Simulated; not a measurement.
## Magnetic state of MnH2O2 from several starts

Aim: find out whether MnH2O2 carries moments, and which collinear order costs least.

Method: LDA with U = 4 eV on Mn d; plane-wave spin-polarised DFT, collinear, default PAW files, self-consistent single point.

### Step 1. Starting point

It takes space group P1 (No. 1, triclinic). The conventional cell has a = 3.370 Å, b = 3.375 Å, c = 5.005 Å, α = 82.38°, β = 87.95°, γ = 60.09°. Mn has 6 O at 2.20 to 2.27 Å nearest. Nearest to H lie 1 O at 0.98 Å. Nearest to H lie 1 O at 0.97 Å. Nearest to O lie 1 H at 0.98 Å and 3 Mn at 2.21 to 2.24 Å. O has 2 H at 0.97 to 2.24 Å and 3 Mn at 2.20 to 2.27 Å nearest. Farther neighbours and most contacts between anions are not listed.

As a file:

```cif
data_structure
_symmetry_space_group_name_H-M 'P 1'
_symmetry_Int_Tables_number 1
_cell_length_a 3.3701
_cell_length_b 3.3749
_cell_length_c 5.0051
_cell_angle_alpha 82.382
_cell_angle_beta 87.945
_cell_angle_gamma 60.091
_cell_volume 48.88
loop_
_atom_site_label
_atom_site_type_symbol
_atom_site_fract_x
_atom_site_fract_y
_atom_site_fract_z
_atom_site_occupancy
Mn1 Mn 0.94842 0.00586 0.02310 1
H2 H 0.56977 0.58133 0.43101 1
H3 H 0.15505 0.44932 0.61597 1
O4 O 0.62473 0.62000 0.23921 1
O5 O 0.26339 0.40601 0.80111 1
```

### Step 2. Start 1: ferro +

The first start has every moment pointing the same way.

input.yaml

```yaml
crystal:
  lattice:
    - [3.370109, 0.0, 0.0]
    - [1.682788, 2.925452, 0.0]
    - [0.179454, 0.662222, 4.957896]
  atoms:
    - { symbol: Mn, position: [0.948424, 0.005859, 0.0231], spin: 4.5 }
    - { symbol: H, position: [0.56977, 0.581334, 0.431005] }
    - { symbol: H, position: [0.155051, 0.449318, 0.615968] }
    - { symbol: O, position: [0.62473, 0.620003, 0.239209] }
    - { symbol: O, position: [0.263386, 0.406008, 0.801112] }
magnetization:
  spin_polarized: true
kpoints:
  mp_grid: { grid: [8, 8, 6] }
hamiltonian:
  xc: lda
  hubbard:
    sites: [{ species: Mn, l: d, u_eff: 4.0 }]
    projectors: ortho-atomic
scf:
  occupations: { method: fermi_dirac, width: 0.1 }
checkpoint:
  write: ground.run
  compress: false
  write_wavefunctions: false
  write_every: 100000
output:
  write_density: true
  write_potential: true
  elf: true
  volumetric_format: npy
```

Started as:

```
$ dft run input.yaml --threads 4 --pin off --max-ram 8192MiB --backend cpu --events-out ev --progress --plain --runs-dir out
```

Numbers of over 12 decimals in the logs are rounded to 6 here.

The log of the run:

```text
Engine: dft, aarch64-unknown-linux-gnu
Pseudopotentials: kind: paw
Pseudopotential: Mn, paw, valence charge 15, recommended cutoff 420 eV (normal), Mn.paw
Pseudopotential: H, paw, valence charge 1, recommended cutoff 420 eV (normal), H.paw
Pseudopotential: O, paw, valence charge 6, recommended cutoff 420 eV (normal), O.paw
Functional definition: SPW92
  exchange = slater_x
  correlation = pw_c
Crystal: 5 atoms, lattice volume = 48.880 Å³
Basis set: ecut = 420 eV, 963 PW (Γ)
Bands: 22, of which v1, the nominal top of the filled ones, is band 15 counted from 1 (14 counted from 0)
Symmetry: 1 space group operations
Space group: P1 (ITA 1), of the structure as read, at distance tolerance 3.7e-5 Å
Magnetic group: BNS 1.1 (UNI 1), of the structure as read, at distance tolerance 3.7e-5 Å
k-points: 196 of 384 (time reversal used)
Non-local potential: Mn, projectors of the file, l = 0: 3, l = 1: 2, l = 2: 3, l = 3: 1
Non-local potential: H, projectors of the file, l = 0: 2, l = 1: 1
Non-local potential: O, projectors of the file, l = 0: 2, l = 1: 2, l = 2: 1
PAW form: soft (Blöchl's): semilocal exchange-correlation on the pseudo side does not see the compensation charge
PAW frozen core: Mn, regenerated for the run's functional, and the local potential with it (the file was generated under x = pbe(κ = 0.804, μ = 0.219515), c = pbe(β = 0.066725))
PAW frozen core: O, regenerated for the run's functional, and the local potential with it (the file was generated under x = pbe(κ = 0.804, μ = 0.219515), c = pbe(β = 0.066725))
PAW one-centre angular grid: Mn, 590 points (default); XC on 64 Gauss nodes
PAW one-centre angular grid: H, 110 points (default); XC on 64 Gauss nodes
PAW one-centre angular grid: O, 110 points (default); XC on 64 Gauss nodes
Initial density: superposition of atomic densities (chi_scale 0.1, normalization cell, long waves kept (reshape's long-wave potential 0.19 eV rms))
Starting moments: Σ|m| = 4.5 μB on 1 of 5 sites
Initial wavefunctions: pseudopotential atomic-orbital guess
Functional: x = slater, c = lda
SCF iter   1: F=—  HF=-4987.768699 eV  |F-HF|=—  |Δ(HF+E_count)|=         —  Δρ=1.99e-1 (↑1.09e-1 ↓1.99e-1)  dr2=5.20e1  dr2_m=9.96e-1  M=3.522 μB ∫|m|=3.522 μB  β_m=0.30  ethr=3.10e-3  ⟨swp⟩=5.0  Hψ=35634  notcnv=0
preconditioner: auto → Kerker (q_TF=auto, 2.501 Å⁻¹)  [metal: Δε(μ)=0.001 eV  Ē_g=13.500 eV  σ=0.100 eV  W_gap=0.00  n_scr=14 (ndim 8)  ℏωp=24.3 eV  f_vac=0.004  D(μ)=6.15/eV (n_scr^D=96)]
spin=Collinear: Kerker preconditioning applied to the charge; magnetization (m = ρ↑ − ρ↓) channel mixes plain (no charge-response kernel on spin).
SCF iter   2: F=—  HF=-4983.217249 eV  |F-HF|=—  |Δ(HF+E_count)|=    4.55e0  Δρ=6.37e-2 (↑6.37e-2 ↓4.55e-2)  dr2=4.60e0  dr2_m=6.79e-1  M=5.000 μB ∫|m|=5.000 μB  β_m=1.00  ethr=3.10e-3  ⟨swp⟩=3.3  Hψ=22943  notcnv=0  defer=392
preconditioner: auto → none  [insulator: Δε(μ)=2.624 eV  Ē_g=14.102 eV  σ=0.100 eV  W_gap=1.00  n_scr=14 (ndim 8)  ℏωp=24.3 eV  f_vac=0.000  D(μ)=0.00/eV (n_scr^D=0)  ε∞_Penn≈4.0]
SCF iter   3: F=—  HF=-4981.798743 eV  |F-HF|=—  |Δ(HF+E_count)|=    1.42e0  Δρ=2.04e-2 (↑2.04e-2 ↓1.66e-2)  dr2=6.06e-1  dr2_m=7.57e-3  M=5.000 μB ∫|m|=5.000 μB  β_m=1.00  ethr=3.10e-3  ⟨swp⟩=3.1  Hψ=19967  notcnv=0  defer=438
SCF iter   4: F=—  HF=-4981.890059 eV  |F-HF|=—  |Δ(HF+E_count)|=   9.13e-2  Δρ=1.34e-2 (↑1.34e-2 ↓1.13e-2)  dr2=1.40e-1  dr2_m=2.81e-3  M=5.000 μB ∫|m|=5.000 μB  β_m=0.30  ethr=2.09e-3  ⟨swp⟩=2.7  Hψ=15896  notcnv=0  defer=544
Mixer restart at iter 4: flushing history
spin-set hold released at iteration 4 (site moments contracting): the magnetisation degrees of freedom join the quasi-Newton model from the next iteration; the mixer history was flushed
SCF iter   5: F=—  HF=-4981.985112 eV  |F-HF|=—  |Δ(HF+E_count)|=   9.51e-2  Δρ=8.30e-3 (↑8.30e-3 ↓7.53e-3)  dr2=4.47e-2  dr2_m=2.09e-3  M=5.000 μB ∫|m|=5.000 μB  β_m=0.56  ethr=4.83e-4  ⟨swp⟩=2.7  Hψ=12924  notcnv=0  defer=548
SCF iter   6: F=—  HF=-4982.122456 eV  |F-HF|=—  |Δ(HF+E_count)|=   1.37e-1  Δρ=7.01e-3 (↑7.01e-3 ↓5.15e-3)  dr2=5.20e-2  dr2_m=1.12e-3  M=5.000 μB ∫|m|=5.000 μB  β_m=0.48  ethr=1.54e-4  ⟨swp⟩=2.0  Hψ=17311  notcnv=0  defer=541
SCF iter   7: F=—  HF=-4982.114173 eV  |F-HF|=—  |Δ(HF+E_count)|=   8.28e-3  Δρ=1.24e-3 (↑4.71e-4 ↓1.24e-3)  dr2=6.59e-4  dr2_m=2.15e-4  M=5.000 μB ∫|m|=5.000 μB  β_m=0.64  ethr=1.54e-4  ⟨swp⟩=2.3  Hψ=15013  notcnv=0  defer=547
SCF iter   8: F=—  HF=-4982.114679 eV  |F-HF|=—  |Δ(HF+E_count)|=   5.06e-4  Δρ=3.81e-4 (↑3.73e-4 ↓3.81e-4)  dr2=2.62e-4  dr2_m=2.30e-5  M=5.000 μB ∫|m|=5.000 μB  β_m=0.58  ethr=2.27e-6  ⟨swp⟩=2.0  Hψ=14099  notcnv=0  defer=546
SCF iter   9: F=—  HF=-4982.114616 eV  |F-HF|=—  |Δ(HF+E_count)|=   6.28e-5  Δρ=1.92e-4 (↑1.47e-4 ↓1.92e-4)  dr2=1.22e-5  dr2_m=8.88e-6  M=5.000 μB ∫|m|=5.000 μB  β_m=0.55  ethr=9.02e-7  ⟨swp⟩=2.0  Hψ=11388  notcnv=0  defer=546
SCF iter  10: F=—  HF=-4982.114614 eV  |F-HF|=—  |Δ(HF+E_count)|=   2.17e-6  Δρ=7.37e-5 (↑6.97e-5 ↓7.37e-5)  dr2=1.14e-6  dr2_m=1.88e-6  M=5.000 μB ∫|m|=5.000 μB  β_m=0.68  ethr=4.22e-8  ⟨swp⟩=2.2  Hψ=13093  notcnv=0  defer=546
SCF iter  11: F=—  HF=-4982.114615 eV  |F-HF|=—  |Δ(HF+E_count)|=   1.71e-6  Δρ=5.88e-5 (↑5.88e-5 ↓5.32e-5)  dr2=4.67e-6  dr2_m=1.96e-7  M=5.000 μB ∫|m|=5.000 μB  β_m=0.68  ethr=3.93e-9  ⟨swp⟩=2.7  Hψ=13379  notcnv=0  defer=546
SCF iter  12: F=-4982.114614 eV  HF=-4982.114614 eV  |F-HF|=5.24e-8  |Δ(HF+E_count)|=   1.06e-6  Δρ=1.21e-5 (↑1.21e-5 ↓1.01e-5)  dr2=7.15e-8  dr2_m=3.09e-8  M=5.000 μB ∫|m|=5.000 μB  ethr=3.45e-10  ⟨swp⟩=7.2  Hψ=39690  notcnv=0
SCF 1 converged in 12 iterations: F = -4982.114614 eV  dr2 = 7.15e-8
  greatest PAW one-centre occupation: 1.005 electrons in one spin orbital (limit 2), on the Mn atom at site 0 (counted from 0), in its partial waves of l = 1
SCF converged after 12 iterations
Magnetization: 5.0000 μB (17.0000 up, 12.0000 down)
Absolute magnetization: 5.0000 μB (∫|ρ↑−ρ↓|, with the PAW one-centre terms)
Spin contamination: 0.0044 ħ² per cell (⟨S²⟩ above its minimum at these occupations)
Per-site moments (μB) at R_I (Å): [(4.261593, 0.906417), (0.00287018, 0.402270), (0.00288204, 0.401741), (0.026508, 0.402270), (0.025824, 0.401741)]
Free energy (F): -4982.114614 eV
Harris-Foulkes:  -4982.114614 eV  (|F-HF|=5.24e-8)
Internal energy: -4982.114581 eV  (E = F + TS)
E sigma→0 (E₀):  -4982.114598 eV
Entropy (-TS):   -0.000033 eV (-0.007 meV/atom)
Fermi energy:    5.877537 eV
--- Per-component energies (eV) ---
  E_band       = -428.246057
  E_kinetic    = 671.185963
  E_local      = -3665.159290  (includes V_loc(G=0)·N_el)
  E_nonlocal   = 362.464793
  E_hartree    = 1472.511185
  E_xc         = -269.565522
  E_vxc        = -347.046175  (∫ρ·V_xc dr)
  E_hubbard    = 0.486932  (on-site DFT+U / exact-exchange correction)
  E_vhub       = -9.486214  (the Hubbard potential's part of the band-sum identity)
  E_paw        = -1545.816782  (= ΣΔE_a)
  E_vpaw       = -385.217873  (= ΣTr[D̂ρ^β])
  E_aug_tail   = 0.002649  (compensation charges beyond the density's cutoff)
  E_ewald      = -2008.802305
  E_core_change = 0.577796  (= ΣΔE_core)
  E_smearing   = -0.000033  (= −TS)
  E_closure    = 0.000000  (closes the sum)
  Σ components = -4982.114614   (vs F -4982.114614, Δ=0.00e0)
--- Band table (eV; the first three rows and the last of 392) ---
  k-point 0 ↑: bands = [... 11 lower, 1.6751, 1.9037, 2.8504, 2.9974, 4.7328, 5.0676, 6.3731, 10.7520, ... 3 higher]
  k-point 1 ↑: bands = [... 11 lower, 1.6730, 1.8855, 2.8671, 2.9531, 4.7663, 5.0581, 6.7346, 10.6126, ... 3 higher]
  k-point 2 ↑: bands = [... 11 lower, 1.6691, 1.8480, 2.8482, 2.9167, 4.8475, 5.0377, 7.5838, 10.0698, ... 3 higher]
  k-point 195 ↓: bands = [... 11 lower, 2.3915, 8.9809, 9.8493, 10.1089, 10.2394, 10.6211, 10.9262, 11.6693, ... 3 higher]
Occupation matrices written to <dir>
```

Elapsed: 18 s, on 4 threads of Arm Neoverse V1, shared host; peak memory 0.72 GiB.

Site moment by atom:

```
atom  site moment (μB)
 Mn1              4.26
  H2              0.00
  H3              0.00
  O4              0.03
  O5              0.03
```

The run ends ferromagnetic, with moments up to 4.26 μB.

Spin density in the ac plane at fractional y = 0.406, with atoms of H and O within 0.2 Å of it.

Ten even steps from '0' (0.00 e/Å³) to '9' (0.11 e/Å³), each cell a mean:
```
10000000013466542
00012100012345431
00267631001223221
00389973000111110
00234562000000000
00011121000000000
00000000000000000
00000000000000000
00000000000000000
00000000000000000
00000000000000000
00000000000000000
00000000000000000
00000000000011000
00000000000011000
00000000000000000
00000000000000000
10000000011122211
10000000112344432
10000000123566542
```
Columns run along a (3.4 Å), rows up along c (5.0 Å). Atoms in or near the plane, at fractional coordinates: H at (0.16, 0.62), O at (0.26, 0.80).

Valence density in the ac plane at fractional y = 0.406, with atoms of H and O within 0.2 Å of it. It is the smooth field of the valence electrons, not physical close to the nuclei.

Ten steps, logarithmic in the rise over the least value, from '_' (0.0 e/Å³) to '@' (7.2 e/Å³), each cell a mean:
```
::--==++++++====--::::..::::::::::
--==**########++==--::........::::
==++##%%@@@@%%##++--::..........::
==**%%@@@@@@@@%%**==::..........::
==++##%%@@@@@@##++==::..______..::
--++**%%%%%%##**==--::..______..::
--==**####**++==--::..__________..
::--++****++==--::....__________..
..::--====--::::..........________
....::::::..........::::::....____
________________..::--------::....
..____________....::--======--::..
..____________..::--==++++++==--::
::..__________..::--++++****++==--
::..__________..::==++********++--
::..__________..::--++++****++==--
::..__________..::--====++++====--
....__________....::----====----::
....................::::----::::..
..::::::--::::::......::::::::::..
```
Columns run along a (3.4 Å), rows up along c (5.0 Å). Atoms in or near the plane, at fractional coordinates: H at (0.16, 0.62), O at (0.26, 0.80).

ELF in the ac plane at fractional y = 0.406, with atoms of H and O within 0.2 Å of it. It is the smooth field of the valence electrons, not physical close to the nuclei.

Ten even steps from '_' (0.02) to '@' (0.97), each cell a mean:
```
::++**######**++--..____________..
++##%%%%%%##%%##**--..__________::
**%%%%##****##%%%%**--..______..--
**%%%%++::--**%%%%##==..______..==
**####**====##%%%%##++::______..--
++##%%%%##########**==..______..--
++%%@@@@@@%%##**++--::__________::
++%%@@@@@@%%**==::..____________..
::**%%@@@@##==..______......______
__..==**++--..____..--==++--..____
________________..--**####**==::__
..______________::==**####**++==::
--..__________..--++**######**++==
==::__________::==++############**
++::________..::==**##%%%%%%%%%%##
==::__________::==**##%%%%%%%%##**
::..__________..--++**########**==
________________..::----====--::..
________..__________..........____
__..::------::..__________________
```
Columns run along a (3.4 Å), rows up along c (5.0 Å). Atoms in or near the plane, at fractional coordinates: H at (0.16, 0.62), O at (0.26, 0.80).

### Step 3. Run 2 (antiferro q=(1/2,1/2,1/2) +−)

Wavevectors q are in fractions of the reciprocal vectors of the first cell as typed.

Opposed moments come next.

To compare like with like, the orbital state of the lowest run so far is carried over.

The cell is doubled to 10 atoms to hold this order.

input.yaml

```yaml
crystal:
  lattice:
    - [6.740218, 0.0, 0.0]
    - [5.052897, 2.925452, 0.0]
    - [3.549563, 0.662222, 4.957896]
  atoms:
    - { symbol: Mn, position: [0.4597325, 0.005859, 0.0231], spin: 4.5 }
    - { symbol: Mn, position: [0.9597325, 0.005859, 0.0231], spin: -4.5 }
    - { symbol: H, position: [0.7787155, 0.581334, 0.431005] }
    - { symbol: H, position: [0.2787155, 0.581334, 0.431005] }
    - { symbol: H, position: [0.5448825, 0.449318, 0.615968] }
    - { symbol: H, position: [0.0448825, 0.449318, 0.615968] }
    - { symbol: O, position: [0.882759, 0.620003, 0.239209] }
    - { symbol: O, position: [0.382759, 0.620003, 0.239209] }
    - { symbol: O, position: [0.528133, 0.406008, 0.801112] }
    - { symbol: O, position: [0.028133, 0.406008, 0.801112] }
magnetization:
  spin_polarized: true
kpoints:
  mp_grid: { grid: [7, 8, 5] }
hamiltonian:
  xc: lda
  hubbard:
    occupation_matrices:
      a0_more:
        matrix:
          - [0.9972, -0.0001, -0.0003, -0.0003, -0.0002]
          - [-0.0001, 0.9966, 0.0001, 0.0001, -0.0018]
          - [-0.0003, 0.0001, 0.9964, -0.0018, 0.0001]
          - [-0.0003, 0.0001, -0.0018, 0.9961, 0.0]
          - [-0.0002, -0.0018, 0.0001, 0.0, 0.9958]
      a0_less:
        matrix:
          - [0.0135, -0.0003, -0.0008, 0.0, -0.0006]
          - [-0.0003, 0.0624, -0.0009, -0.0001, 0.0321]
          - [-0.0008, -0.0009, 0.0685, 0.0351, 0.0]
          - [0.0, -0.0001, 0.0351, 0.0512, -0.0001]
          - [-0.0006, 0.0321, 0.0, -0.0001, 0.0504]
    sites:
      - { site: 0, l: d, u_eff: 4.0, starting_ns: [{ spin: up, occupation_matrix: a0_more }, { spin: down, occupation_matrix: a0_less }] }
      - { site: 1, l: d, u_eff: 4.0, starting_ns: [{ spin: up, occupation_matrix: a0_less }, { spin: down, occupation_matrix: a0_more }] }
    projectors: ortho-atomic
scf:
  occupations: { method: fermi_dirac, width: 0.1 }
  lower_state_search: "off"
checkpoint:
  write: ground.run
  compress: false
  write_wavefunctions: false
  write_every: 100000
```

The log of the run:

```text
basis.fft_grid_basis auto: the FFT boxes are laid along the combinations [[1, -1, 0], [0, 1, -1], [0, 1, 0]] of the cell's own vectors, 3.377, 5.654 and 5.839 Å long. The dense box has 24×40×40 points. Along the cell's own vectors, as sized, it would have 48×40×45, 2.25 times as many. basis.fft_grid_basis: typed keeps the cell's own vectors: state it where this run's energies or levels are differenced outside the engine with another run's, or held beside a run that keeps those vectors.
[...]
Crystal: 10 atoms, lattice volume = 97.761 Å³
Basis set: ecut = 420 eV, 1915 PW (Γ), FFT grids on a1−a2, a2−a3, a2
Bands: 44, of which v1, the nominal top of the filled ones, is band 29 counted from 1 (28 counted from 0)
Symmetry: 1 space group operations
[...]
k-points: 141 of 280 (time reversal used)
[...]
Starting moments: Σ|m| = 9 μB on 2 of 10 sites
Starting magnetic order: antiferromagnet; a translation exchanges its spin sublattices: spin-degenerate at every k-point
[...]
SCF iter   1: F=—  HF=-9975.815120 eV  |F-HF|=—  |Δ(HF+E_count)|=         —  Δρ=1.45e-1 (↑1.45e-1 ↓1.45e-1)  dr2=8.82e1  dr2_m=1.04e0  M=0.000 μB ∫|m|=7.251 μB  β_m=0.30  ethr=3.10e-3  ⟨swp⟩=5.1  Hψ=23336  notcnv=0  defer=136
[...]
SCF iter   2: F=—  HF=-9966.683618 eV  |F-HF|=—  |Δ(HF+E_count)|=    9.13e0  Δρ=5.15e-2 (↑5.15e-2 ↓5.15e-2)  dr2=8.94e0  dr2_m=1.15e0  M=0.000 μB ∫|m|=9.635 μB  β_m=1.00  ethr=3.10e-3  ⟨swp⟩=3.6  Hψ=15760  notcnv=0  defer=558
[...]
spin=Collinear: Resta preconditioning applied to the charge; magnetization (m = ρ↑ − ρ↓) channel mixes plain (no charge-response kernel on spin).
SCF iter   3: F=—  HF=-9964.820123 eV  |F-HF|=—  |Δ(HF+E_count)|=    1.86e0  Δρ=2.18e-2 (↑2.18e-2 ↓2.18e-2)  dr2=3.77e0  dr2_m=1.77e-2  M=0.000 μB ∫|m|=9.667 μB  β_m=1.00  ethr=3.10e-3  ⟨swp⟩=2.2  Hψ=11048  notcnv=0  defer=573
[...]
SCF iter  14: F=-9964.232545 eV  HF=-9964.232545 eV  |F-HF|=4.46e-10  |Δ(HF+E_count)|=   4.14e-8  Δρ=1.22e-6 (↑1.22e-6 ↓1.22e-6)  dr2=3.63e-9  dr2_m=1.63e-10  M=0.000 μB ∫|m|=9.741 μB  ethr=1.72e-10  ⟨swp⟩=3.0  Hψ=12575  notcnv=0
SCF 1 converged in 14 iterations: F = -9964.232545 eV  dr2 = 3.63e-9
[...]
SCF converged after 14 iterations
Magnetization: 0.0000 μB (29.0000 up, 29.0000 down)
Absolute magnetization: 9.7418 μB (∫|ρ↑−ρ↓|, with the PAW one-centre terms)
[...]
Per-site moments (μB) at R_I (Å): [(4.256663, 0.906417), (-4.256663, 0.906417), (0.000491021, 0.402270), (-0.000491021, 0.402270), (-0.00186834, 0.401741), (0.00186834, 0.401741), (0.0093225, 0.402270), (-0.0093225, 0.402270), (-0.00787986, 0.401741), (0.00787986, 0.401741)]
Free energy (F): -9964.232545 eV
[...]
Internal energy: -9964.232524 eV  (E = F + TS)
E sigma→0 (E₀):  -9964.232534 eV
Entropy (-TS):   -0.000022 eV (-0.002 meV/atom)
Fermi energy:    5.912440 eV
[...]
--- Specified on-site occupations, and those of the state reported ---
  electrons in the specified blocks: 10.4562 specified, 10.4617 found
  site 1 (l=d) ↑: largest change of an orbital's occupation 0.0019; electrons 0.2460 specified, 0.2484 found; spectral distance 0.0013
  site 0 (l=d) ↓: largest change of an orbital's occupation 0.0019; electrons 0.2460 specified, 0.2484 found; spectral distance 0.0013
[...]
Occupation matrices written to <dir>
```

Elapsed: 22 s, on 4 threads; peak memory 1 GiB.

Site moment by atom:

```
atom  site moment (μB)
 Mn1              4.26
 Mn2             -4.26
  H3              0.00
  H4              0.00
  H5              0.00
  H6              0.00
  O7              0.01
  O8             -0.01
  O9             -0.01
 O10              0.01
```

The run ends antiferromagnetic, with moments up to 4.26 μB, 0.332 meV an atom below the first run in free energy.

(Continued in part 2 of 3.)

[Logs and program files are shortened in this print: banners, set-up blocks, solver, clock and traceback lines can be left out without a mark of their own.]

[Logs are printed without paths, hosts, clocks, repeated set-up lines and the standing remarks that a program may print on its own settings, such as how far it seeks lower states.]

[Hosts, paths, dates, database ids (printed as entryN), source tags and the programs' standing remarks are cut or masked in the printed files.]

[Where a cell is said to come from a database of computed structures, the database is the Materials Project.]
